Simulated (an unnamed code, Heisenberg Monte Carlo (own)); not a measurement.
# KNiF3: the spin model worked by hand

The couplings of KNiF3 come from one DFT run. What ordering temperature do they give in mean field, and can the program's values be reproduced by hand?

Program: the unnamed code. Level of theory: LDA with U = 4.8 eV on Ni d; plane-wave spin-polarised DFT, collinear, default PAW files, exchange couplings from one run's states. Results are calculated unless marked as measured.

Experimental background.

“Incipient geometric lattice instability of cubic fluoroperovskites” (2021, arxiv:2110.13026) quotes from earlier work for KNiF3, cubic perovskite (literature value for the cubic antiferromagnet): ordering temperature (Neel temperature) 244.8 K.

The database entry behind the starting cell differs from later determinations by our own check (about 0.35 % short), so it need not match the best structure at ambient conditions.

In doubt: couplings from runs with rigid moments are approximate, which bears on exchange couplings and what follows from them.

### Step 1. The starting structure

The structure is cubic, space group Pm-3m (No. 221). The conventional cell has a = 4.000 Å, b = 4.000 Å, c = 4.000 Å, α = 90.00°, β = 90.00°, γ = 90.00°. K has 12 F at 2.83 Å nearest. Nearest to Ni lie 6 F at 2.00 Å. Nearest to F lie 2 Ni at 2.00 Å and 4 K at 2.83 Å. Farther neighbours and most contacts between anions are not listed.

### Step 2. The couplings

input.yaml

```yaml
crystal:
  lattice:
    - [8.0, 0.0, 0.0]
    - [4.0, 4.0, 0.0]
    - [4.0, 0.0, 4.0]
  atoms:
    - { symbol: K, position: [0.0, 0.0, 0.0] }
    - { symbol: K, position: [0.5, 0.0, 0.0] }
    - { symbol: Ni, position: [0.75, 0.5, 0.5], spin: 1.7 }
    - { symbol: Ni, position: [0.25, 0.5, 0.5], spin: -1.7 }
    - { symbol: F, position: [0.0, 0.5, 0.0] }
    - { symbol: F, position: [0.5, 0.5, 0.0] }
    - { symbol: F, position: [0.5, 0.5, 0.5] }
    - { symbol: F, position: [0.0, 0.5, 0.5] }
    - { symbol: F, position: [0.0, 0.0, 0.5] }
    - { symbol: F, position: [0.5, 0.0, 0.5] }
magnetization:
  spin_polarized: true
kpoints:
  mp_grid: { grid: [4, 8, 8] }
  band_path:
    path:
      - [0.0, 0.0, 0.0]
      - [0.0, 0.5, 0.0]
      - [0.25, 0.625, 0.25]
      - [0.75, 0.75, 0.375]
      - [0.0, 0.0, 0.0]
      - [0.5, 0.5, 0.5]
      - [0.5, 0.75, 0.25]
    npoints: 11
hamiltonian:
  xc: lda
  hubbard:
    sites: [{ species: Ni, l: d, u_eff: 4.8, starting_ns: occupation_matrices }]
    projectors: ortho-atomic
scf:
  occupations: { method: fermi_dirac, width: 0.02 }
  lower_state_search: "off"
output:
  write_bands: true
  eigenstates:
    nscf_kmesh: { grid: [4, 8, 8] }
    top_band: c72
    exchange_couplings: { magnetic: [{ species: Ni }] }
checkpoint:
  read: ground.run
```

Run with:

```bash
> dft run input.yaml --threads 4 --pin off --max-ram 8192MiB --backend cpu --events-out ev --progress --plain --runs-dir out
```

Numbers of over 12 decimals in the logs are rounded to 6 here.

Output:

```text
[...]
k-point 0 ↑: bands = [... 44 lower, 3.5635, 3.9235, 3.9235, 3.9235, 8.7434, 8.7434, 9.6877, 13.3713, ... 8 higher]
  k-point 1 ↑: bands = [... 44 lower, 3.6756, 3.9019, 3.9019, 3.9075, 8.6403, 8.7433, 9.9883, 13.5109, ... 8 higher]
  k-point 2 ↑: bands = [... 44 lower, 3.6174, 3.8701, 3.9000, 3.9000, 8.4120, 8.7437, 10.8045, 13.6558, ... 8 higher]
  k-point 18 ↓: bands = [... 44 lower, 3.8082, 3.8082, 3.9432, 3.9432, 8.4975, 8.4975, 12.1381, 12.2264, ... 8 higher]
Occupation matrices written to <dir>
[key lines of the parts left out:]
SCF converged after 14 iterations
Magnetization: 0.0000 μB (48.0000 up, 48.0000 down)
Free energy (F): -19305.047176 eV
Fermi energy:    6.101381 eV
```

Elapsed: 3 min, on 4 threads of Arm Neoverse V2, shared host; peak memory 1.7 GiB.

This run about the antiferromagnetic state, at constrained moments, gave the couplings below. The convention is E = −Σ J_ij e_i·e_j over ordered pairs of unit vectors, so every pair counts twice and J > 0 favours parallel moments. The Ni atoms that carry the moments see the same couplings, so one of them stands for all; s is +1 for neighbours whose moment is parallel in this state and −1 for opposed ones.

```tsv
distance (Å)	neighbours z	s	J (meV)
4.00	6	-1	-8.21
5.66	12	+1	-0.147
```

Shells beyond 5.66 Å are left out: from this cut on the running sum stays, over the next shells, within 2.5 % of the sum out to 11.3 Å, so closeness to the program's value is partly built in; the exercise shows the formula.

### Step 3. Mean-field temperature

In mean field each spin sees h = 2 J₀ m along its own direction, with J₀ = Σ z s J (the 2 comes from counting each pair twice). For classical unit spins m = coth x − 1/x with x = h/k_BT, which is x/3 for small x, so order sets in at k_BT = 2 J₀/3.

| distance (Å) | z × s × J | term (meV) | running J₀ (meV) | 2 J₀/3k_B (K) |
| --- | --- | --- | --- | --- |
| 4.00 | 6 × (-1) × (-8.21) | 49.3 | 49.3 | 381 |
| 5.66 | 12 × (+1) × (-0.147) | -1.76 | 47.5 | 367 |

With k_B = 0.08617 meV/K: T = 2 × 47.50 / (3 × 0.08617) = 367 K. The program, summing all shells, gives 374 K.

### Step 4. A check against total energies

The energy of a collinear order is −Σ z s J a spin, with the signs s of that order. Summed by program over every pair out to 11.3 Å, against the free energies of self-consistent runs at a smearing of 0.02 eV (meV a magnetic atom, above «antiferro q=(1/2,1/2,1/2) +−»; q in fractions of the reciprocal vectors of the smallest cell):

| typed order | from the couplings | self-consistent | largest moment (μB) |
| --- | --- | --- | --- |
| antiferro q=(0,1/2,1/2) +− | 30.5 | 33.1 | 1.69 |
| antiferro q=(0,0,1/2) +− | 63.3 | 69.1 | 1.71 |
| ferro + | 98.5 | 108 | 1.73 |

### Step 5. What came out

| Property | Result |
| --- | --- |
| J₀ from the table | 47.5 meV |
| mean-field temperature by hand | 367 K |
| mean-field temperature of the program | 374 K |

**Reading.** The table gives J₀ = 47.5 meV and a mean-field temperature of 367 K, 1.9 % from the program's value. Summed by distance, the neighbours at 4.00 Å support the order most, with 49.3 meV. The couplings miss the energies of the other orders by up to 9 %; leaving out the last 1 Å of pairs moves the sums by under 0.01 meV. Fluctuations lower the estimate: 247 K by Tyablikov, 256 K by Monte Carlo (own code), smoothed heat-capacity peak and 282 K by its susceptibility peak, against 374 K in mean field.

What this leaves open: The temperatures are classical; the common factor (S+1)/S = 2 would raise each of them and widen every miss. On simple test lattices, Monte Carlo cells of this size put the heat-capacity peak about 5 % under the transition. In sibling runs with other settings (the kind of rotation, Hund's J and double counting; 2 of 3 at rigid moments) the mean-field temperature, where this order stays the lowest by its couplings, runs from 340 to 395 K. This exercise is set only for crystals whose listed pairs give the program's mean-field value within 4 %, so that agreement is no test of the method. Temperatures are for classical spins of fixed length. The cell is a database entry; whether it is the phase that this substance takes at low temperature was not checked, so the results belong to this structure alone. The program's own search for lower states was off in the run that this rests on.

Calculation against experiment:

```
                quantity  measured  mean field, by hand     Tyablikov  Monte Carlo (own code), smoothed heat-capacity peak  its susceptibility peak
ordering temperature (K)     244.8        367 (+50.1 %)  247 (+1.0 %)                                         256 (+4.4 %)            282 (+15.1 %)
```

Measured values from arxiv:2110.13026 (2021).

How well it matches: For the ordering temperature, of the levels listed nearest comes Tyablikov (+1.0 %) and farthest mean field, by hand (+50.1 %). No cell relaxation is part of this session.

[Logs and program files are shortened in this print: banners, set-up blocks, solver, clock and traceback lines can be left out without a mark of their own.]

[Logs are printed without paths, hosts, clocks, repeated set-up lines and the standing remarks that a program may print on its own settings, such as how far it seeks lower states.]

[Hosts, paths, dates, database ids (printed as entryN), source tags and the programs' standing remarks are cut or masked in the printed files.]

[Where a cell is said to come from a database of computed structures, the database is the Materials Project.]
